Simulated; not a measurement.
# Phonon transport in GaN (P6_3mc)

Aim: the lattice thermal conductivity of GaN against temperature, and which phonons carry it.

Measurements to reproduce:
- thermal conductivity 210 W/m/K near room temperature (given in “Combining the AFLOW GIBBS and Elastic Libraries to efficiently and robustly screen thermo-mechanical properties of solids”, 2017, arXiv:1611.05714)

Program: an electronic-structure code. Level of theory: DFT LDA, scalar-relativistic, plane waves, PAW; PAW set soft_1. Results are calculated unless marked as measured.

The database entry behind the starting cell differs from later determinations by our own check (about 0.3 % short, ideal inner coordinate), so it need not match the best structure at ambient conditions.

### 1. Set-up

The structure is hexagonal, space group P6_3mc (No. 186). The conventional cell has a = 3.180 Å, b = 3.180 Å, c = 5.166 Å, α = 90.00°, β = 90.00°, γ = 120.00°. Nearest to Ga lie 4 N at 1.94 to 1.95 Å. Nearest to N lie 4 Ga at 1.94 to 1.95 Å. Farther neighbours and most contacts between anions are not listed.

### 2. A first coarse run

A cheap single point shows whether the cell is a metal or an insulator and how far it is from rest; that sets the k-mesh and the occupations of what follows.

input.yaml

```yaml
crystal:
  lattice:
    - [3.18, 0.0, 0.0]
    - [-1.59, 2.753960784, 0.0]
    - [0.0, 0.0, 5.166]
  atoms:
    - { symbol: Ga, position: [0.3333333333, 0.6666666667, 0.0] }
    - { symbol: Ga, position: [0.6666666667, 0.3333333333, 0.5] }
    - { symbol: "N", position: [0.3333333333, 0.6666666667, 0.375] }
    - { symbol: "N", position: [0.6666666667, 0.3333333333, 0.875] }
kpoints:
  mp_grid: { grid: [6, 6, 4] }
hamiltonian:
  xc: lda
  pseudopotentials: { kind: paw, paw: { folder: soft_1 }, xc_functional: pbe }
scf:
  occupations: { method: gaussian, width: 0.1 }
  lower_state_search: "off"
output:
  forces: true
  stress: true
  eigenvalues: true
```

On the command line:

```
$ dft run input.yaml --threads 18 --pin off --max-ram 92160MiB --backend cuda --events-out ev --progress --plain --runs-dir out
```

Numbers of over 12 decimals in the logs are rounded to 6 here.

The log of the run:

```text
Engine: dft, aarch64-unknown-linux-gnu
Pseudopotentials: kind: paw
Pseudopotential: Ga, paw, valence charge 13, recommended cutoff 420 eV (normal), soft_1/Ga.paw
Pseudopotential: N, paw, valence charge 5, recommended cutoff 420 eV (normal), soft_1/N.paw
Functional definition: SPW92
  exchange = slater_x
  correlation = pw_c
device memory: the entry about to start is reckoned to put 0.8 GiB on a device that reports 182.5 GiB free
GPU FFT provider: cuFFT
GPU libraries: cuBLAS 13.8.1, cuFFT 12.4.0, cuSOLVER 12.3.2
GPU matrix products: emulated (plane waves: as basis.precision tells), large ones in fixed point in workspaces of 1.00 GiB
Crystal: 4 atoms, lattice volume = 45.242 Å³
Basis set: ecut = 420 eV, 881 PW (Γ)
Bands: 22, of which v1, the nominal top of the filled ones, is band 18 counted from 1 (17 counted from 0)
Symmetry: 12 space group operations
Space group: P63mc (ITA 186), of the structure as read, at distance tolerance 3.6e-5 Å
k-points: 21 of 144 (time reversal used)
Non-local potential: Ga, projectors of the file, l = 0: 2, l = 1: 2, l = 2: 3, l = 3: 1
Non-local potential: N, projectors of the file, l = 0: 2, l = 1: 2, l = 2: 1
PAW form: soft (Blöchl's): semilocal exchange-correlation on the pseudo side does not see the compensation charge
PAW frozen core: Ga, regenerated for the run's functional, and the local potential with it (the file was generated under x = pbe(κ = 0.804, μ = 0.219515), c = pbe(β = 0.066725))
PAW frozen core: N, regenerated for the run's functional, and the local potential with it (the file was generated under x = pbe(κ = 0.804, μ = 0.219515), c = pbe(β = 0.066725))
PAW one-centre angular grid: Ga, 590 points (default); XC on 64 Gauss nodes
PAW one-centre angular grid: N, 110 points (default); XC on 64 Gauss nodes
Initial density: superposition of atomic densities (chi_scale 0.1, normalization cell, long waves kept (reshape's long-wave potential 0.00 eV rms))
Initial wavefunctions: pseudopotential atomic-orbital guess
GPU buffer pool allocated for 20736 grid points (all kernels)
GPU transforms: local potential and band sums: pruned to the plane-wave sphere, on 24×24×36
Functional: x = slater, c = lda
SCF iter   1: F=—  HF=-8165.423855 eV  |F-HF|=—  |Δ(HF+E_count)|=         —  Δρ=1.04e-1  dr2=4.28e0  ethr=3.10e-3  ⟨swp⟩=4.0  Hψ=1810  notcnv=0
preconditioner: auto → Resta (q_TF=auto, 2.626 Å⁻¹)  ε∞=4.8  [insulator: Δε(μ)=2.819 eV  Ē_g=16.904 eV  σ=0.100 eV  W_gap=1.00  n_scr=22 (ndim 8)  ℏωp=33.1 eV  f_vac=0.000  D(μ)=0.00/eV (n_scr^D=0)  ε∞_Penn≈4.8]
SCF iter   2: F=—  HF=-8164.335599 eV  |F-HF|=—  |Δ(HF+E_count)|=    1.09e0  Δρ=4.45e-2  dr2=4.91e-1  ethr=3.10e-3  ⟨swp⟩=2.2  Hψ=902  notcnv=0
SCF iter   3: F=—  HF=-8164.210779 eV  |F-HF|=—  |Δ(HF+E_count)|=   1.25e-1  Δρ=1.69e-2  dr2=9.82e-2  ethr=1.36e-3  ⟨swp⟩=2.0  Hψ=714  notcnv=0
SCF iter   4: F=—  HF=-8164.177784 eV  |F-HF|=—  |Δ(HF+E_count)|=   3.30e-2  Δρ=2.65e-3  dr2=3.95e-3  ethr=2.73e-4  ⟨swp⟩=3.0  Hψ=906  notcnv=0
SCF iter   5: F=—  HF=-8164.176553 eV  |F-HF|=—  |Δ(HF+E_count)|=   1.23e-3  Δρ=2.45e-3  dr2=1.43e-3  ethr=1.10e-5  ⟨swp⟩=2.0  Hψ=836  notcnv=0
SCF iter   6: F=—  HF=-8164.176732 eV  |F-HF|=—  |Δ(HF+E_count)|=   1.79e-4  Δρ=8.32e-4  dr2=2.08e-4  ethr=3.98e-6  ⟨swp⟩=2.0  Hψ=707  notcnv=0
SCF iter   7: F=—  HF=-8164.176609 eV  |F-HF|=—  |Δ(HF+E_count)|=   1.23e-4  Δρ=1.74e-4  dr2=1.20e-5  ethr=5.78e-7  ⟨swp⟩=2.1  Hψ=681  notcnv=0
SCF iter   8: F=—  HF=-8164.176763 eV  |F-HF|=—  |Δ(HF+E_count)|=   1.54e-4  Δρ=2.08e-5  dr2=1.59e-7  ethr=3.34e-8  ⟨swp⟩=2.0  Hψ=752  notcnv=0
SCF iter   9: F=-8164.176763 eV  HF=-8164.176763 eV  |F-HF|=2.27e-10  |Δ(HF+E_count)|=   7.47e-8  Δρ=2.43e-6  dr2=1.96e-9  ethr=2.78e-10  ⟨swp⟩=4.0  Hψ=1628  notcnv=0
SCF 1 converged in 9 iterations: F = -8164.176763 eV  dr2 = 1.96e-9
  greatest PAW one-centre occupation: 0.996 electrons in one spin orbital (limit 2), on the Ga atom at site 0 (counted from 0), in its partial waves of l = 2
SCF converged after 9 iterations
Free energy (F): -8164.176763 eV
Harris-Foulkes:  -8164.176763 eV  (|F-HF|=2.27e-10)
Internal energy: -8164.176763 eV  (E = F + TS)
E sigma→0 (E₀):  -8164.176763 eV
Fermi energy:    10.461445 eV
--- Per-component energies (eV) ---
  E_band       = -20.636553
  E_kinetic    = 481.793510
  E_local      = -2824.030325  (includes V_loc(G=0)·N_el)
  E_nonlocal   = -103.681586
  E_hartree    = 1783.609793
  E_xc         = -242.967036
  E_vxc        = -261.959734  (∫ρ·V_xc dr)
  E_paw        = -4078.692709  (= ΣΔE_a)
  E_vpaw       = -879.980632  (= ΣTr[D̂ρ^β])
  E_aug_tail   = 0.001267  (compensation charges beyond the density's cutoff)
  E_ewald      = -3183.826728
  E_core_change = 3.617051  (= ΣΔE_core)
  E_smearing   = -0.000000  (= −TS)
  E_closure    = -0.000000  (closes the sum)
  Σ components = -8164.176763   (vs F -8164.176763, Δ=0.00e0)
--- Forces (eV/Å), atoms counted from 1 ---
  atom   1  Ga    -0.00000000    -0.00000000    -0.12574674
  atom   2  Ga    -0.00000000     0.00000000    -0.12574674
  atom   3  N      0.00000000     0.00000000     0.12574771
  atom   4  N      0.00000000    -0.00000000     0.12574771
  max |Σ_I F_I| component: 1.94e-6 eV/Å
--- Stress (GPa, compression-positive) ---
       -5.186330       0.000000      -0.000000
        0.000000      -5.186330       0.000000
       -0.000000       0.000000      -3.117431
  P = ⅓ Tr σ = -4.4967 GPa (-44.967 kbar)
--- Band table (eV; the first three rows and the last of 21) ---
  k-point 0: bands = [... 14 lower, 8.3972, 9.4082, 9.4719, 9.4719, 11.4475, 13.6672, 18.5735, 19.2163]
  k-point 1: bands = [... 14 lower, 8.5470, 8.5470, 9.3072, 9.3072, 12.6089, 13.7813, 18.1842, 18.9182]
  k-point 2: bands = [... 14 lower, 8.9200, 8.9200, 8.9200, 8.9200, 13.7026, 13.7026, 17.8467, 17.8467]
  k-point 20: bands = [... 14 lower, 5.1892, 5.1892, 7.9466, 7.9466, 15.8485, 15.8485, 16.6585, 16.6585]
```

Wall time 1.3 s (1 × NVIDIA GB200 with 18 threads of Arm Neoverse V2, shared host); peak memory 1.1 GiB.

Reading the cycles: dr2 is the Hartree energy of the density residual (eV), the measure of convergence; HF is the Harris–Foulkes estimate of the energy, which meets the free energy F at convergence.

A gap read on the k-mesh alone can miss the band edges.

This step gave:

```
pressure          : -4.497 GPa
gap on the k-mesh : 1.976 eV
volume per atom   : 11.31 Å³/atom
```

Force by atom:

```csv
atom,x (eV/Å),y (eV/Å),z (eV/Å),size
Ga1,0.000,0.000,-0.126,0.126
Ga2,0.000,0.000,-0.126,0.126
N3,0.000,0.000,0.126,0.126
N4,0.000,0.000,0.126,0.126
```

The start is under -4.5 GPa at this level and looks like an insulator or semiconductor on this mesh.

### 3. Finding the static equilibrium

The vibrations must be taken about the equilibrium of this functional, not about the starting cell, so the structure is relaxed.

input.yaml, the sections that differ from step 2:

```yaml
kpoints:
  mp_grid: { grid: [12, 12, 6] }
scf:
  occupations: { method: gaussian, width: 0.02 }
  lower_state_search: "off"
relax:
  adjacent_minimum: "off"
  f_tol: 0.005
  max_steps: 80
  cell: { stress_tol: 0.05 }
# crystal, hamiltonian, output: as in step 2
```

The log of the run:

```text
[...]
Crystal: 4 atoms, lattice volume = 45.242 Å³
Basis set: ecut = 420 eV, 881 PW (Γ)
Bands: 22, of which v1, the nominal top of the filled ones, is band 18 counted from 1 (17 counted from 0)
Symmetry: 12 space group operations
[...]
k-points: 76 of 864 (time reversal used)
[...]
SCF iter   1: F=—  HF=-8165.425855 eV  |F-HF|=—  |Δ(HF+E_count)|=         —  Δρ=1.04e-1  dr2=4.28e0  ethr=3.10e-3  ⟨swp⟩=4.3  Hψ=6718  notcnv=0
[...]
SCF iter   2: F=—  HF=-8164.339873 eV  |F-HF|=—  |Δ(HF+E_count)|=    1.09e0  Δρ=4.45e-2  dr2=4.90e-1  ethr=3.10e-3  ⟨swp⟩=2.1  Hψ=3370  notcnv=0
[...]
SCF iter   9: F=-8164.181534 eV  HF=-8164.181534 eV  |F-HF|=8.00e-11  |Δ(HF+E_count)|=   3.82e-8  Δρ=1.61e-6  dr2=9.99e-10  ethr=2.20e-10  ⟨swp⟩=1.9  Hψ=5685  notcnv=0
SCF 1 converged in 9 iterations: F = -8164.181534 eV  dr2 = 9.99e-10
[...]
relax step   1: F+E_penalty+E_count = -8164.18153433 eV  Δ(F+E_penalty+E_count) = +0.000e0 eV  max|allowed force component| = 1.258e-1 eV/Å  Δτ_max = 0.0000 Å  P = -4.473 GPa  Ω = 45.242 Å³  (9 SCF iters, dr2 threshold 1.00e-7 eV, accepted)
[...]
Crystal: 4 atoms, lattice volume = 44.617 Å³
Basis set: ecut = 420 eV, 869 PW (Γ)
[...]
iter 1 solved again at ethr=9.52e-6 eV; its pass at ethr=3.10e-3 eV (dr2=3.43e-3 eV) is discarded
[...]
SCF iter   2: F=—  HF=-8164.196225 eV  |F-HF|=—  |Δ(HF+E_count)|=   1.01e-3  Δρ=6.26e-4  dr2=1.74e-4  ethr=9.52e-6  ⟨swp⟩=2.0  Hψ=2417  notcnv=0
[...]
SCF iter   5: F=-8164.196286 eV  HF=-8164.196286 eV  |F-HF|=5.95e-8  |Δ(HF+E_count)|=   5.60e-7  Δρ=3.99e-5  dr2=3.52e-7  ethr=1.11e-9  ⟨swp⟩=5.1  Hψ=7646  notcnv=0
SCF 2 converged in 5 iterations: F = -8164.196286 eV  dr2 = 3.52e-7
relax step   2: F+E_penalty+E_count = -8164.19628617 eV  Δ(F+E_penalty+E_count) = -1.475e-2 eV  max|allowed force component| = 9.264e-2 eV/Å  Δτ_max = 0.0002 Å  P = -1.823 GPa  Ω = 44.617 Å³  energy of the carried Pulay correction = +1.463e-3 eV  (5 SCF iters, dr2 threshold 4.00e-7 eV, accepted)
[...]
Crystal: 4 atoms, lattice volume = 44.186 Å³
[...]
SCF 3 converged in 5 iterations: F = -8164.200194 eV  dr2 = 2.60e-7
[...]
SCF 4 converged in 3 iterations: F = -8164.200235 eV  dr2 = 1.21e-7
[...]
SCF 5 converged in 4 iterations: F = -8164.200232 eV  dr2 = 1.97e-8
[...]
SCF 6 converged in 6 iterations: F = -8164.198056 eV  dr2 = 1.34e-11
[...]
SCF 7 converged in 4 iterations: F = -8164.198098 eV  dr2 = 8.90e-10
[...]
SCF iter   1: F=—  HF=-8164.198047 eV  |F-HF|=—  |Δ(HF+E_count)|=         —  Δρ=2.82e-6  dr2=1.25e-9  ethr=1.68e-8  ⟨swp⟩=3.0  Hψ=12082  notcnv=0
[...]
SCF iter   2: F=—  HF=-8164.198047 eV  |F-HF|=—  |Δ(HF+E_count)|=   1.54e-9  Δρ=1.93e-6  dr2=6.32e-10  ethr=3.48e-12  ⟨swp⟩=2.1  Hψ=3084  notcnv=0
[...]
SCF iter   4: F=-8164.198047 eV  HF=-8164.198047 eV  |F-HF|=1.27e-11  |Δ(HF+E_count)|=  2.82e-11  Δρ=4.39e-7  dr2=3.08e-11  ethr=1.00e-12  ⟨swp⟩=3.0  Hψ=6031  notcnv=0
SCF 8 converged in 4 iterations: F = -8164.198047 eV  dr2 = 3.08e-11
relax step   8: F+E_penalty+E_count = -8164.19804674 eV  Δ(F+E_penalty+E_count) = +5.120e-5 eV  max|allowed force component| = 2.013e-5 eV/Å  Δτ_max = 0.0000 Å  P = -0.002 GPa  Ω = 44.200 Å³  stress off target by 2.63e-3 GPa  SCF on the basis re-selected at this cell (its energy is not comparable with the rows above)  (4 SCF iters)
basis re-selected at this cell: Δ(F+E_penalty+E_count) = +5.120e-5 eV, ΔP = -0.001 GPa vs the last step (what re-selecting the basis moved, of the pressure what is left beyond the Pulay correction that the steps carried, after the strain that the cell walked since its last selection, with what the two solves' SCF thresholds leave and, on support functions, any second-order correction that the steps lacked; it is no m [...]
SCF converged after 4 iterations
Free energy (F): -8164.198047 eV
[...]
Internal energy: -8164.198047 eV  (E = F + TS)
E sigma→0 (E₀):  -8164.198047 eV
Fermi energy:    10.895018 eV
[...]
--- Forces (eV/Å), atoms counted from 1 ---
  atom   1  Ga     0.00000000    -0.00000000    -0.00002114
  atom   2  Ga     0.00000000     0.00000000    -0.00002114
  atom   3  N     -0.00000000    -0.00000000     0.00001913
  atom   4  N     -0.00000000     0.00000000     0.00001913
  max |Σ_I F_I| component: 4.01e-6 eV/Å
--- Stress (GPa, compression-positive) ---
       -0.002625       0.000000       0.000000
       -0.000000      -0.002625       0.000000
        0.000000       0.000000       0.000553
  P = ⅓ Tr σ = -0.0016 GPa (-0.016 kbar)
--- Band table (eV; the first three rows and the last of 76) ---
  k-point 0: bands = [... 14 lower, 8.7434, 9.7748, 9.8278, 9.8278, 11.9621, 14.2038, 19.0454, 19.7429]
  k-point 1: bands = [... 14 lower, 8.8127, 8.9829, 9.7516, 9.7516, 12.6105, 14.2604, 18.8514, 19.7757]
  k-point 2: bands = [... 14 lower, 9.0042, 9.0042, 9.5466, 9.5466, 13.5878, 14.3578, 18.4439, 18.8542]
  k-point 75: bands = [... 14 lower, 5.4096, 5.4096, 8.2630, 8.2630, 16.3163, 16.3163, 17.0845, 17.0845]
--- Relaxed structure (6 steps of the walk, 6 accepted, 2 SCFs on fresh bases) ---
  F+E_penalty+E_count = -8164.19804674 eV   max|allowed force component| = 2.013e-5 eV/Å   (the final SCF, on the basis selected at the relaxed cell)
  cell:  # Å, volume = 44.2004 Å³
    - [3.151650, 5.245850053601413e-19, -5.842759195890336e-18]
    - [-1.575825, 2.729409, 2.9213795979451715e-18]
    - [-9.491727674892647e-18, 0, 5.138303]
  atoms:
    - { symbol: Ga, position: [0.333333, 0.666667, -0.000699069] }
    - { symbol: Ga, position: [0.666667, 0.333333, 0.499301] }
    - { symbol: N, position: [0.333333, 0.666667, 0.375699] }
    - { symbol: N, position: [0.666667, 0.333333, 0.875699] }
```

The job ended after 4.4 s (1 × NVIDIA GB200 with 18 threads; peak memory 1.1 GiB).

Relaxation path:

```csv
step,energy less that of the first step (eV),largest force component (eV/Å),pressure (GPa),volume (Å³)
1,0.0000,0.1258,-4.47,45.24
2,-0.0148,0.0926,-1.82,44.62
3,-0.0187,0.0344,0.13,44.19
4,-0.0187,0.0176,0.06,44.20
5,-0.0187,0.0003,0.00,44.22
6,-0.0165,0.0002,-0.07,44.22
7,-0.0166,0.0000,0.00,44.20
8*,-0.0165,0.0000,0.00,44.20
```

Relaxation steps marked * repeat the geometry before them on a plane-wave basis chosen anew for their cell, so energy and pressure can jump there. The log counts 2 steps on a newly chosen plane-wave basis, not all of them marked here; energy and pressure can jump at such steps.

Forces are held to the 12 operations that the run works with; a distortion that breaks them can't arise in this run.

```csv
"conventional cell, symmetrised",before,after,change
a (Å),3.180,3.152,-0.9 %
b (Å),3.180,3.152,-0.9 %
c (Å),5.166,5.138,-0.5 %
volume (Å³/atom),11.31,11.05,-2.3 %
```

The relaxed structure:

```xyz
4
Lattice="3.1516 0.0000 0.0000 -1.5758 2.7294 0.0000 0.0000 0.0000 5.1383" Properties=species:S:1:pos:R:3 pbc="T T T"
Ga    0.0000    1.8196   -0.0036
Ga    1.5758    0.9098    2.5656
N     0.0000    1.8196    1.9305
N     1.5758    0.9098    4.4996
```

This step gave:

* pressure: -0.001566 GPa
* gap on the k-mesh: 2.134 eV
* volume per atom: 11.05 Å³/atom

The relaxation ends with a largest force component of 2.0e-5 eV/Å and a pressure of 0.00 GPa.

### 4. Relaxing to small residual forces and stress

The thresholds are tightened for a last relaxation ahead of the phonons, and where mesh or smearing change with them the cell follows.

input.yaml, the sections that differ from step 3:

```yaml
crystal:
  lattice:
    - [3.15164975, 0.0, 0.0]
    - [-1.575824875, 2.7294087473, 0.0]
    - [0.0, 0.0, 5.1383029334]
  atoms:
    - { symbol: Ga, position: [0.3333333333, 0.6666666667, -0.0006990692] }
    - { symbol: Ga, position: [0.6666666667, 0.3333333333, 0.4993009308] }
    - { symbol: "N", position: [0.3333333333, 0.6666666667, 0.3756990692] }
    - { symbol: "N", position: [0.6666666667, 0.3333333333, 0.8756990692] }
scf:
  occupations: { method: fixed }
  lower_state_search: "off"
relax:
  adjacent_minimum: "off"
  f_tol: 0.001
  max_steps: 60
  cell: { stress_tol: 0.01 }
# kpoints, hamiltonian, output: as in step 3
```

The log of the run:

```text
[...]
GPU FFT provider: cuFFT
GPU libraries: cuBLAS 13.8.1, cuFFT 12.4.0, cuSOLVER 12.3.2
[...]
Crystal: 4 atoms, lattice volume = 44.200 Å³
Basis set: ecut = 420 eV, 845 PW (Γ)
Bands: 22, of which v1, the nominal top of the filled ones, is band 18 counted from 1 (17 counted from 0)
Symmetry: 12 space group operations
[...]
--- Relaxed structure (1 steps of the walk, 1 accepted, 1 SCFs on fresh bases) ---
[...]
cell:  # Å, volume = 44.2004 Å³
    - [3.151650, 0.0, 0.0]
    - [-1.575825, 2.729409, 0.0]
    - [0.0, 0.0, 5.1383029334]
  atoms:
    - { symbol: Ga, position: [0.333333, 0.666667, -0.000699069] }
    - { symbol: Ga, position: [0.666667, 0.333333, 0.499301] }
    - { symbol: N, position: [0.333333, 0.666667, 0.375699] }
    - { symbol: N, position: [0.666667, 0.333333, 0.8756990692] }
[key lines of the parts left out:]
SCF converged after 5 iterations
Free energy (F): -8164.198047 eV
Fermi energy:    9.827782 eV
P = ⅓ Tr σ = -0.0016 GPa (-0.016 kbar)
```

Elapsed: 1.9 s, on 1 × NVIDIA GB200 with 18 threads; peak memory 1.1 GiB.

Little changed from the start: no atom moved by 0.005 Å and no cell edge by 0.1 %.

Numbers from this step:

* pressure: -0.001564 GPa

The residual pressure is -0.0016 GPa, small enough for phonons.

(Continued in part 2 of 3.)

[Logs are printed without paths, hosts, clocks, repeated set-up lines and the standing remarks that a program may print on its own settings, such as how far it seeks lower states.]

[Hosts, paths, dates, database ids (printed as entryN), source tags and the programs' standing remarks are cut or masked in the printed files.]

[A step with changed settings may run another functional than the one named; its input shows which.]
